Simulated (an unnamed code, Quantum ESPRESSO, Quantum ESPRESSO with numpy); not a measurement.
# GaN: Seebeck coefficient, 300 K against p-type doping, fitted and tested on a withheld row

System: GaN, 1 Ga and 1 N in the cell, space group F-43m. Cell as run: a = 3.149, b = 3.149, c = 3.149 Å, angles 60.0, 60.0, 60.0°, 2 atoms.

Method: DFT LDA, scalar-relativistic, plane waves, PseudoDojo norm-conserving pseudopotentials (Quantum ESPRESSO 7.5 and the unnamed code). Semilocal functionals usually give gaps that are too small, and light masses that are too light along with them. Spin–orbit coupling is left out, which can shift and split bands of the heavier elements.

Boltzmann transport in rigid bands with a constant relaxation time, without phonon drag. Mean of the diagonal.

The table, with one value held back:

```tsv
p-type doping (cm⁻³)	Seebeck coefficient, 300 K (μV/K)
1.000e17	835.7
1.000e18	637.3
3.000e18	542.7
1.000e19	439.3
3.000e19	345.3
1.000e20	?
3.000e20	156.1
1.000e21	80.2
```

Choose a law, fit it, and give the withheld Seebeck coefficient, 300 K (p-type doping = 1.000e20 cm⁻³).

**Law.** For a non-degenerate semiconductor the Seebeck coefficient moves by (k/e) ln 10 = 198 μV/K for each decade of carriers, a straight line in log10 n. Only rows with |S| over 200 μV/K (a picked bound, near the onset of degeneracy) and past any maximum of |S| are used. In symbols, S = c0 + c1 log10 n, with Seebeck coefficient, 300 K in μV/K.

**Fit.** Least squares on 5 rows: the means are 18.3908 for log10 n and 560.06 for the value; the sums about the means are Sxx = 3.64543 and Sxy = -721.881. So c1 = Sxy/Sxx = -198.023 and c0 = 560.06 − c1 × 18.3908 = 4201.87.

```tsv
p-type doping (cm⁻³)	log10 n	computed	fit	computed − fit
1.000e17	17	835.7	835.48	0.22
1.000e18	18	637.3	637.46	-0.16
3.000e18	18.477	542.7	543.00	-0.30
1.000e19	19	439.3	439.43	-0.13
3.000e19	19.477	345.3	344.98	0.32
```

The slope is -198 μV/K a decade, 100 % of the non-degenerate 198.

**Prediction.** At p-type doping = 1.000e20 cm⁻³, log10 n = 20, so the law predicts 241.41 μV/K. The computed value is 244.0 μV/K, 2.59 above the prediction (1.1 % of it). The row lies beyond the fitted rows, so this is an extrapolation. The miss is 11 times the rms residual of the fit, 0.24.

Wall times in the study that this comes from, which may hold more runs than are used here (Quantum ESPRESSO's pw.x, LDA, GaN, 2 atoms, cutoff 84 Ry), all on 4 MPI ranks of Arm Neoverse V1, shared host:

| run | k-mesh | dense mesh | runs | wall time |
| --- | --- | --- | --- | --- |
| SCF | 8×8×8 | – | 1 | 3.5 s |
| cell relaxation | 10×10×10 | – | 1 | 25 s |
| SCF | 10×10×10 | – | 1 | 7.1 s |
| states at fixed density | 22×22×22 | 22×22×22 | 1 | 26 s |
| bands at fixed density | – | – | 2 | 4.9 to 9.6 s each |

Each time is that of one step. Some steps read the files of earlier runs, which need not all be listed here.

[Launcher and loader lines and one remark on files are left out of these logs.]

[Logs are printed without paths, hosts, clocks, repeated set-up lines and the standing remarks that a program may print on its own settings, such as how far it seeks lower states.]

[Hosts, paths, dates, database ids (printed as entryN), source tags and the programs' standing remarks are cut or masked in the printed files.]
